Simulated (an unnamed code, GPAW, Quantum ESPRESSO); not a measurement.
# Bands by layer and vacuum level of monolayer T-NiO2, part 8 of 8

Aim: the bands that angle-resolved photoemission would see on monolayer T-NiO2, and the vacuum level.

unnamed code, Quantum ESPRESSO 7.5 and GPAW 26.7.0; DFT, PBEsol+U, plane-wave PAW, default files, scalar-relativistic (the session's first sound run).

So far, gap on the path (eV): step 4 (layer-resolved bands, DOS and potential, PBEsol+U) 1.82; step 6 (Quantum ESPRESSO: planar potential) 1.84; step 9 (the same cell in GPAW, PBEsol+U, GPAW) 1.93.

## Step 10: GPAW with atomic orbitals

This step: DFT, PBEsol+U, PAW datasets of GPAW, numerical atomic orbitals (LCAO), scalar-relativistic (GPAW 26.7.0).

An atomic-orbital basis pays off in large cells; this run shows what it costs in accuracy.

run.py reads:

```python
import json
import numpy as np
from ase import Atoms
from ase.parallel import paropen
from gpaw import GPAW, PW, FermiDirac, Mixer, MixerDif, setup_paths

setup_paths.insert(0, '.')
atoms = Atoms(['O', 'Ni', 'O'],
              cell=[[2.804258, -0.0, 0.0], [-1.402129, 2.428558, 0.0], [0.0, 0.0, 16.902127]],
              scaled_positions=[[-0.0, -0.0, 0.555282], [0.666667, 0.333333, 0.5], [0.333333, 0.666667, 0.444718]],
              pbc=(True, True, True),
              magmoms=[0.0, 1.0, 0.0])
params = dict(mode='lcao',
              xc='PBEsol',
              kpts={'size': (12, 12, 1), 'gamma': True},
              occupations=FermiDirac(0.02),
              nbands=-8,
              maxiter=200,
              txt='gs.txt',
              basis='dzp',
              h=0.2,
              mixer=MixerDif(0.05, 8, 80),
              setups={'Ni': ':d,6.2'})
atoms.calc = calc = GPAW(**params)
atoms.get_potential_energy()
ef = calc.get_fermi_level()
nk, ns = len(calc.get_ibz_k_points()), calc.get_number_of_spins()
out = dict(free=atoms.get_potential_energy(force_consistent=True), ef=ef, nel=calc.get_number_of_electrons(), cell=atoms.cell[:], frac=atoms.get_scaled_positions(wrap=False),
           eig=[[calc.get_eigenvalues(k, s) for k in range(nk)] for s in range(ns)], forces=atoms.get_forces(apply_constraint=False), moments=atoms.get_magnetic_moments())
out['v'] = calc.get_electrostatic_potential().mean(axis=(0, 1))
out['site_potential'] = calc.get_atomic_electrostatic_potentials()
dos = calc.dos(shift_fermi_level=False)
e = ef + np.arange(-30, 12, 0.05)
out['e'], out['dos'] = e - ef, dos.raw_dos(e, width=0.12)
kpts = [[0.333333, 0.333333, 0.0], [0.316667, 0.316667, 0.0], [0.3, 0.3, 0.0], [0.283333, 0.283333, 0.0], ..., [0.35, 0.3, 0.0]]  # list cut here
bands = calc.fixed_density(kpts=kpts, symmetry='off', txt='bands.txt')
out['band_e'] = [[bands.get_eigenvalues(k, s) for k in range(len(kpts))] for s in range(ns)]
bands.write('bands.gpw', mode='all')
with paropen('out.json', 'w') as f:
    json.dump(out, f, default=lambda a: a.tolist())
```

Command:

```bash
gpaw-setup -f PBEsol O > setup.log
gpaw-setup -f PBEsol Ni > setup.log
OMP_NUM_THREADS=1 mpirun -n 4 gpaw python run.py > run.log
```

Numbers of over 12 decimals in the logs are rounded to 6 here.

Log:

```text
__  _  _
 | _ |_)|_||  |
 |__||  | ||/\| - 26.7.0

units:  Angstrom and eV
cores:  4
OpenMP: True

Versions:

Paths:

Git-hashes:

OMP_NUM_THREADS: 1

Environment variables:
  GPAW_CPUPY:          False
  GPAW_DEBUG:          False
  GPAW_MPI_BACKEND:    cgpaw
  GPAW_MPI_OPTIONS:    None
  GPAW_NO_C_EXTENSION: False
  GPAW_NO_GPU_MPI:     False
  GPAW_TRACE:          False
  GPAW_USE_GPUS:       False

Input parameters:
  mode=LCAO(),
  basis={'default': 'dzp'},
  h=0.2,
  kpts=MonkhorstPack(size=(12, 12, 1), gamma=True),
  maxiter=200,
  mixer=Pulay(name='pulay', nmaxold=8, beta=0.05, weight=80, sigma=0.015, g_ss=None),
  nbands=-8,
  occupations=Occupations(name='fermi-dirac', width=0.02, fixmagmom=False),
  setups={'Ni': ':d,6.2'},
  xc=XC(name='PBEsol')

       O
           Ni
        O

Atoms  # Å, Bohr magnetons
|   | symbol |         x |        y |        z |    initial magnetic moments |
|---|--------|-----------|----------|----------|-----------------------------|
| 0 |      O |  0.000000 | 0.000000 | 9.385447 | ( 0.0000,  0.0000,  0.0000) |
| 1 |     Ni |  1.402130 | 0.809519 | 8.451064 | ( 0.0000,  0.0000,  1.0000) |
| 2 |      O | -0.000001 | 1.619039 | 7.516680 | ( 0.0000,  0.0000,  0.0000) |

Unit cell  # Å
| periodic |         x |         y |         z |   lengths |     angles |
|----------|-----------|-----------|-----------|-----------|------------|
|      yes |  2.804258 | -0.000000 |  0.000000 |  2.804258 |  90.000000 |
|      yes | -1.402129 |  2.428558 |  0.000000 |  2.804257 |  90.000000 |
|      yes |  0.000000 |  0.000000 | 16.902127 | 16.902127 | 120.000007 |

Number of symmetries: 1
Symmetry operations  # r_c * U_cc + t_c -> r_c
|   | kind |            matrix            |
|---|------|------------------------------|
| 0 |  E   |  1, 0, 0,  0, 1, 0,  0, 0, 1 |

BZ-sampling:
  Number of BZ points: 144
  Number of IBZ points: 74

  Monkhorst-Pack size: [12, 12, 1]
  Monkhorst-Pack shift: [0.041667, 0.041667, 0.0]

K-points  # in reciprocal-cell coordinates
|     |                                coordinates |     weight |
|-----|--------------------------------------------|------------|
|   0 | ( -0.00000000,  -0.00000000,   0.00000000) | 0.00694444 |
|   1 | ( -0.00000000,   0.08333333,   0.00000000) | 0.01388889 |
|   2 | ( -0.00000000,   0.16666667,   0.00000000) | 0.01388889 |
|   3 | ( -0.00000000,   0.25000000,   0.00000000) | 0.01388889 |
|   4 | ( -0.00000000,   0.33333333,   0.00000000) | 0.01388889 |
|   5 | ( -0.00000000,   0.41666667,   0.00000000) | 0.01388889 |
|   6 | ( -0.00000000,   0.50000000,   0.00000000) | 0.00694444 |
|   7 | (  0.08333333,  -0.41666667,   0.00000000) | 0.01388889 |
|   8 | (  0.08333333,  -0.33333333,   0.00000000) | 0.01388889 |
|   9 | (  0.08333333,  -0.25000000,   0.00000000) | 0.01388889 |
| ... |                                            |            |
[...]
basis functions: 53
Spin-components: 2 (collinear spins)
Bands:           22
Projectors:      16
Spin-degeneracy: 1
Datatype:        <class 'complex'>

  Storage: CPU
  Wave functions: 2_761_088 bytes (690_272 per core)

Parallelization:
  kpt:    4
  domain: 1
  band:   1

Density:
  Valence electrons: 28.0
  Components: 2
  Grid points: [12 12 84]
  Charge: 0.0  # |e|

Potential:
  Grid points: [12 12 84]

species:
  O:
    name:    Oxygen
    Z:       8.0
    valence: 6
    core:    2
    charge:  0.0  # [|e|]
    compensation charges:
      type: gauss
      rc: 0.21  # [Å]
      lmax: 2
    cutoffs:
      filter: 1.17  # [Å]
      core: 0.83  # [Å]
    projectors
    | kind |    occ | energy [eV] | rcut [Å] |
    |------|--------|-------------|----------|
    |   2s |  2.000 |     -23.808 |    0.688 |
    |   2p |  4.000 |      -8.972 |    0.598 |
    |    s |        |       3.404 |    0.688 |
    |    p |        |      18.239 |    0.598 |
    |    d |        |       0.000 |    0.619 |

    LCAO basis set for O:
      Name: dzp
      File: O.dzp.basis.gz
      Number of radial functions: 5
      Number of spherical harmonics: 13
        l=0, rc=4.3438 Bohr: 2s-sz confined orbital
        l=1, rc=5.3906 Bohr: 2p-sz confined orbital
        l=0, rc=2.2969 Bohr: 2s-dz split-valence wave
        l=1, rc=2.8906 Bohr: 2p-dz split-valence wave
        l=2, rc=5.3906 Bohr: d-type Gaussian polarization
      Number of RI-basis functions 0

  Ni:
    name:    Nickel
    Z:       28.0
    valence: 16
    core:    12
    charge:  0.0  # [|e|]
    Hubbard: {U: 6.2,  # eV
              l: 2,
              scale: True}
    compensation charges:
      type: gauss
      rc: 0.36  # [Å]
      lmax: 2
    cutoffs:
      filter: 2.14  # [Å]
      core: 1.98  # [Å]
    projectors
    | kind |    occ | energy [eV] | rcut [Å] |
    |------|--------|-------------|----------|
    |   4s |  2.000 |      -5.661 |    1.164 |
    |   3p |  6.000 |     -71.261 |    1.207 |
    |   4p |  0.000 |      -1.193 |    1.207 |
    |   3d |  8.000 |      -8.901 |    1.138 |
    |    s |        |      21.550 |    1.164 |
    |    d |        |      18.310 |    1.138 |

    LCAO basis set for Ni:
      Name: dzp
      File: Ni.dzp.basis.gz
      Number of radial functions: 9
      Number of spherical harmonics: 27
[...]
projectors
    | kind |    occ | energy [eV] | rcut [Å] |
    |------|--------|-------------|----------|
    |   4s |  2.000 |      -5.661 |    1.164 |
    |   3p |  6.000 |     -71.261 |    1.207 |
    |   4p |  0.000 |      -1.193 |    1.207 |
    |   3d |  8.000 |      -8.901 |    1.138 |
    |    s |        |      21.550 |    1.164 |
    |    d |        |      18.310 |    1.138 |

    LCAO basis set for Ni:
      Name: dzp
      File: Ni.dzp.basis.gz
      Number of radial functions: 9
      Number of spherical harmonics: 27
        l=0, rc=8.5156 Bohr: 4s-sz confined orbital
        l=1, rc=2.9375 Bohr: 3p-sz confined orbital
        l=1, rc=12.4062 Bohr: 4p-sz confined orbital
        l=2, rc=4.6875 Bohr: 3d-sz confined orbital
        l=0, rc=4.9688 Bohr: 4s-dz split-valence wave
        l=1, rc=2.0781 Bohr: 3p-dz split-valence wave
        l=1, rc=7.5469 Bohr: 4p-dz split-valence wave
        l=2, rc=2.9375 Bohr: 3d-dz split-valence wave
        l=1, rc=8.5156 Bohr: p-type Gaussian polarization
      Number of RI-basis functions 0

Reference energy: -45400.522703  # eV

eigensolver:
  <gpaw.new.lcao.eigensolver.LCAOEigensolver object at 0xb9b2e7894c0>
density mixing:
  Pulay-Mixer
  Linear mixing parameters: 0.05
  Old densities: 8
  Fourier metric: weight=80, sigma=0.015

occupation numbers:
  Fermi-Dirac:
    width: 0.0200  # eV

FastPoissonSolver using
    Stencil: 8*3+1=25 point O(h^6) finite-difference Laplacian
    FFT axes: [np.int64(0), np.int64(1), np.int64(2)]
    FST axes: []

xc functional:
  name: PBEsol with 2 nearest neighbor stencil
interpolation: tri-quintic # 5. degree polynomial

convergence criteria:
- Maximum [total energy] change in last 3 cyles: 0.0005 eV / valence electron
- Maximum integral of absolute [dens]ity change: 0.0001 electrons / valence electron
- Maximum integral of absolute [eigenst]ate change: 4e-08 eV^2 / valence electron
maximum number of iterations: 200

SCF iterations
|iter     |      energy | eigst |  dens |  magmom |
|---------|-------------|-------|-------|---------|
|iter:   1|  -14.237060 |      c|       |  +0.9843|
|iter:   2|  -14.329140 |      c| -1.18 |  +0.9351|
|iter:   3|  -14.606116 |      c| -1.22 |  +0.8177|
|iter:   4|  -15.646799 |      c| -1.30 |  +0.1778|
|iter:   5|  -15.684732 |      c| -1.93 |  +0.1270|
|iter:   6|  -15.741292 |      c| -2.04 |  -0.0090|
|iter:   7|  -15.742771 |      c| -2.55 |  -0.0179|
|iter:   8|  -15.743204c|      c| -2.65 |  -0.0083|
|iter:   9|  -15.743141c|      c| -2.83 |  -0.0085|
|iter:  10|  -15.744470c|      c| -2.81 |  -0.0022|
|iter:  11|  -15.743766c|      c| -2.89 |  -0.0002|
|iter:  12|  -15.745797c|      c| -2.78 |  -0.0042|
|iter:  13|  -15.746806c|      c| -2.92 |  -0.0022|
|iter:  14|  -15.748600c|      c| -3.09 |  -0.0034|
|iter:  15|  -15.748539c|      c| -3.22 |  -0.0008|
|iter:  16|  -15.748523c|      c| -3.20 |  -0.0015|
|iter:  17|  -15.748538c|      c| -3.23 |  -0.0014|
[...]
|iter:  30|  -15.749800c|      c| -3.75 |  -0.0007|
|iter:  31|  -15.749792c|      c| -3.77 |  -0.0002|
|iter:  32|  -15.749794c|      c| -3.80 |  -0.0001|
|iter:  33|  -15.749852c|      c| -3.81 |  -0.0002|
|iter:  34|  -15.749859c|      c| -4.00 |  -0.0005|
|iter:  35|  -15.749867c|      c| -4.07c|  -0.0006|

Converged in 35 steps
Energy contributions relative to reference atoms: (reference = -45400.522703)

Energy contributions:
  Kinetic:          28.847163
  Coulomb:         -26.664656
  Zero:              1.049451
  External:          0.000000
  Xc:              -18.981825
  Entropy:           0.000000
  Spinorbit:         0.000000
  ----------------------------
  Free energy:     -15.749867
  Extrapolated:    -15.749867

dipole moment: (-2.681471, -7.585872, 0.000001)  # |e|*Ang

Total magnetic moment: (0.000000, 0.000000, -0.000583)

Local magnetic moments
|        x |        y |         z |
|----------|----------|-----------|
| 0.000000 | 0.000000 |  0.000217 |  # O    0
| 0.000000 | 0.000000 | -0.001149 |  # Ni   1
| 0.000000 | 0.000000 |  0.000214 |  # O    2

Fermi level: -4.707
Eigenvalues  # (at kpt = [-0.000, -0.000, 0.000])
| band index |      eig [eV] | occ [0-1] |      eig [eV] | occ [0-1] |
|------------|---------------|-----------|---------------|-----------|
|          0 |       -68.871 |     1.000 |       -68.876 |     1.000 |
|        ... |               |           |               |           |
|          6 |       -11.179 |     1.000 |       -11.197 |     1.000 |
|          7 |       -11.170 |     1.000 |       -11.189 |     1.000 |
|          8 |        -9.186 |     1.000 |        -9.166 |     1.000 |
|          9 |        -9.180 |     1.000 |        -9.161 |     1.000 |
|         10 |        -6.607 |     1.000 |        -6.608 |     1.000 |
|         11 |        -6.372 |     1.000 |        -6.373 |     1.000 |
|         12 |        -6.077 |     1.000 |        -6.076 |     1.000 |
|         13 |        -6.048 |     1.000 |        -6.047 |     1.000 |
|         14 |        -2.680 |     0.000 |        -2.687 |     0.000 |
|         15 |        -2.660 |     0.000 |        -2.667 |     0.000 |
|         16 |         3.617 |     0.000 |         3.617 |     0.000 |
|         17 |         3.672 |     0.000 |         3.672 |     0.000 |
|         18 |         6.663 |     0.000 |         6.663 |     0.000 |
|         19 |        12.832 |     0.000 |        12.831 |     0.000 |
|         20 |        14.768 |     0.000 |        14.768 |     0.000 |
|         21 |        14.772 |     0.000 |        14.771 |     0.000 |

Gap: 1.927 eV
Transition (v -> c):
  (s=0, k=21, n=13, [0.17, -0.25, 0.00]) -> (s=1, k=36, n=14, [0.25, -0.00, 0.00])
Direct/indirect transitions are different
Direct gap: 1.952 eV
Transition at: (s=1, k=36, n=13, [0.25, -0.00, 0.00])

Forces  # eV/Ang
|        x |        y |        z |
|----------|----------|----------|
|  0.00148 | -0.00198 |  0.53719 |  # O    0
| -0.00006 |  0.00003 | -0.00002 |  # Ni   1
| -0.00142 |  0.00194 | -0.53719 |  # O    2

```

This step gave:

| Quantity | Value |
| --- | --- |
| free energy | -15.75 eV |
| Fermi energy | -4.707 eV |
| site moments | 0, -0.001, 0 μB |
| absolute magnetization | 0 μB |
| gap on the k-mesh | 1.927 eV |
| ionisation potential, upper face | 8.769 eV |
| upper vacuum level less the lowest empty level (Kohn–Sham affinity) | 6.880 eV |
| ionisation potential, lower face | 8.769 eV |
| gap on the path | 1.889 eV |

A(k,E), total, spin up over k along the path and E. Zero: valence-band maximum.

Values in eV⁻¹, 12 rows by 16 columns, each cell a mean:
```
0.0 0.0 0.0 0.0 0.0 0.0 0.0 0.0 0.0 0.0 0.0 0.0 0.0 0.0 0.0 0.0
0.0 0.0 0.0 0.0 0.0 0.0 0.0 0.0 0.0 0.0 0.0 0.0 0.0 0.0 0.0 0.0
0.0 0.0 0.0 0.0 0.0 0.1 0.1 0.1 0.1 0.0 0.0 0.0 0.1 0.0 0.0 0.0
1.1 1.2 1.1 0.9 1.2 1.6 1.6 1.6 1.3 0.9 0.9 1.1 1.4 1.4 1.4 1.1
0.6 0.6 0.6 0.8 0.5 0.1 0.1 0.1 0.3 0.8 0.8 0.6 0.3 0.3 0.3 0.6
0.0 0.1 0.1 0.3 0.2 0.1 0.1 0.1 0.2 0.2 0.1 0.1 0.0 0.0 0.0 0.0
0.3 0.8 0.9 1.8 2.3 2.6 3.1 2.9 2.5 2.3 1.4 0.9 0.7 0.6 0.4 0.2
2.1 1.4 1.6 0.8 0.9 0.7 0.2 0.5 0.9 0.9 1.7 1.8 1.8 1.3 1.4 2.1
1.9 1.9 1.2 0.7 0.2 0.3 0.4 0.3 0.2 0.2 0.5 0.9 1.4 2.2 2.3 1.9
1.6 1.8 1.9 1.6 1.6 1.5 1.4 1.5 1.6 1.8 2.3 2.8 2.5 1.9 1.9 1.6
0.5 0.5 1.2 1.7 1.6 1.5 1.6 1.5 1.6 1.7 1.1 0.6 0.6 0.9 0.9 0.6
1.5 1.3 0.9 0.9 1.0 1.1 1.0 1.0 1.0 0.9 0.8 0.6 0.2 0.5 0.9 1.5
```
Columns: k along the path (Å⁻¹) from 0 to 3.53; rows upwards: E (eV) from -6.64 to 6.76.

Peaks of A(k,E) at the labelled points: for each region the eleven nearest the zero at most, each over 6 % of that point's highest, and the highest may be left out; weight and spread sum the levels within three half widths or 0.3 eV, so near peaks share levels. Peaks of the spectral function, the first 40 of 70 rows:

```tsv
point	weight on	E (eV)	A (1/eV)	weight near the peak	rms spread of levels (eV)
K	total	-5.8	15.73	4	0.004
K	total	-4.46	8.146	2	0
K	total	-3.58	8.562	2	0
K	total	-3.12	15.89	4	0.009
K	total	-2.06	8.273	2	0.001
K	total	-1.34	15.85	4	0.003
K	total	2.36	15.76	4	0.001
K	top	-5.8	0.433	0.11	0.004
K	top	-4.46	0.25	0.061	0
K	top	-3.12	0.815	0.208	0.009
K	top	-2.06	0.344	0.08	0.001
K	top	-1.34	1.585	0.402	0.003
K	top	2.36	1.13	0.287	0.001
K	middle	-5.8	6.832	1.739	0.004
K	middle	-4.46	2.19	0.527	0
K	middle	-3.58	5.445	1.314	0
K	middle	-3.12	6.165	1.539	0.009
K	middle	-2.06	1.416	0.326	0.001
K	middle	-1.34	5.328	1.348	0.003
K	middle	2.36	4.728	1.2	0.001
Γ	total	-5.88	8.412	2	0
Γ	total	-5.42	15.9	4	0.01
Γ	total	-3.4	15.65	4	0.01
Γ	total	-0.84	9.146	4	0.118
Γ	total	-0.6	9.778	6	0.217
Γ	total	-0.3	16.04	4	0.015
Γ	total	3.1	15.59	4	0.01
Γ	top	-5.88	0.702	0.176	0
Γ	top	-5.42	0.144	0.031	0.01
Γ	top	-3.4	0.149	0.038	0.01
Γ	top	-0.84	1.092	0.527	0.117
Γ	top	-0.6	1.25	0.579	0.161
Γ	top	-0.3	0.499	0.106	0.015
Γ	top	3.1	0.495	0.127	0.01
Γ	middle	-5.88	3.574	0.83	0
Γ	middle	-5.42	9.408	2.379	0.01
Γ	middle	-3.4	7.568	1.935	0.01
Γ	middle	-0.84	2.565	1.262	0.117
Γ	middle	-0.6	3.232	1.627	0.196
Γ	middle	-0.3	3.038	0.73	0.015
```

From the valence-band maximum. Planar mean, electrostatic potential against z:

```tsv
z (Å)	planar mean, electrostatic potential (eV)
0	8.77
1	8.77
2	8.77
3	8.77
4	8.77
5	8.76
6	8.68
7	4.10
8	-8.63
9	-8.18
10	5.57
11	8.70
12	8.77
13	8.77
14	8.77
15	8.77
16	8.77
```

The DOS has structure finer than the step of the table below, so its rows give means over 1 eV, whole bins alone (the curve runs from -20.1 to 7.91 eV). Peaks (eV: height): -16.5: 6.49, -4.2: 5.58, -3.7: 5.24, -1.4: 4.55, -1.0: 3.82, 2.4: 5.40, 2.9: 4.04.

Table of DOS by E, zero at the valence-band maximum; means over each step:

```tsv
E (eV)	DOS (states/eV/cell)
-19	0.225
-18	0.739
-17	2.16
-16	0.878
-15	0
-14	0
-13	0
-12	0
-11	0
-10	0
-9	0
-8	0
-7	0.354
-6	2.02
-5	2.23
-4	4.24
-3	2.20
-2	2.15
-1	3.32
0	1.49
1	0
2	2.15
3	1.85
4	0
```

Levels are drawn here with a half width of 0.08 eV, so heights of A(k,E) don't compare between steps with other widths.

## Step 11: One cell, several programs

Each program ran the same cell and functional with its own potentials and basis. Levels are from each run's zero of energy. The LCAO run uses a double-zeta polarised basis, which isn't converged: its levels can miss those of plane waves by tenths of an eV or more, filled ones included.

```tsv
quantity	unnamed code	QE	GPAW	GPAW LCAO
ionisation potential, upper face (eV)	8.73	8.74	8.73	8.79
gap on the path (eV)	1.82	1.84	1.93	1.89
level at K (eV)	-2.04	-2.03	-2.03	-2.06
level at K (eV)	-2.04	-2.03	-2.03	-2.06
level at K (eV)	-1.23	-1.30	-1.32	-1.34
level at K (eV)	-1.23	-1.30	-1.32	-1.34
level at Γ (eV)	-0.61	-0.61	-0.61	-0.60
level at Γ (eV)	-0.61	-0.61	-0.61	-0.60
level at Γ (eV)	-0.32	-0.32	-0.30	-0.31
level at Γ (eV)	-0.32	-0.32	-0.30	-0.31
level at M (eV)	-1.51	-1.53	-1.50	-1.53
level at M (eV)	-1.51	-1.53	-1.50	-1.53
level at M (eV)	-1.03	-1.02	-1.02	-1.02
level at M (eV)	-1.03	-1.02	-1.02	-1.02
```

## Step 12: Results

```json
{
 "ionisation potential": "8.71 eV",
 "electron affinity (Kohn–Sham)": "6.89 eV"
}
```

In words: The valence top of monolayer T-NiO2 lies 8.71 eV below the vacuum and the lowest empty level 6.89 eV. The gap on the path is indirect, from a point between K and Γ to a point between Γ and M. At 21.2 eV the valence spectrum has its highest listed peaks within 10.8 eV at 0.6 eV (O 2p) and 3.9 eV (O 2p). At 1486.7 eV the valence spectrum has its highest listed peaks within 13 eV at 1.3 eV (Ni 3d) and 4.3 eV (Ni 3d), and the deeper O 2s line at 16.6 eV is higher still. The shell named is the one with most of the intensity, cross sections included, not always the one with most states there. In the main run, from 1486.7 eV towards hard X-rays the O 2s share grows by 34 points, as its cross section falls more slowly with photon energy than those of the shells it gains on. The plane-wave programs agree on the ionisation potential, upper face to 0.02 eV. The plane-wave programs agree on the gap on the path to 0.11 eV. Over the 12 levels in this table, those of QE differ from the unnamed code's by 0.017 eV on average and 0.065 eV at most, matching each to the nearest level within 0.3 eV. Over the 12 levels in this table, those of GPAW differ from the unnamed code's by 0.021 eV on average and 0.084 eV at most, matching each to the nearest level within 0.3 eV. Over the 12 levels in this table, those of GPAW LCAO differ from the unnamed code's by 0.030 eV on average and 0.110 eV at most, matching each to the nearest level within 0.3 eV. The structure comes from a computed Materials Project entry, not from a measurement. The in-plane lattice is the parent's, not this functional's own, and band edges are sensitive to such strain. Where the k-mesh misses a band edge that the path finds, ionisation potential and affinity are moved to the path's edges (steps: bands, qe potential, gpaw and gpaw lcao). The affinity uses the Kohn–Sham gap, which is too small, so the true affinity is lower and the true ionisation potential usually higher.

[Logs are printed without paths, hosts, clocks, repeated set-up lines and the standing remarks that a program may print on its own settings, such as how far it seeks lower states.]

[Hosts, paths, dates, database ids (printed as entryN), source tags and the programs' standing remarks are cut or masked in the printed files.]

[Maps of the electrostatic potential energy from the unnamed code leave out the sawtooth potential of an applied field or a dipole correction, so their vacuum need not be flat; work functions include it.]
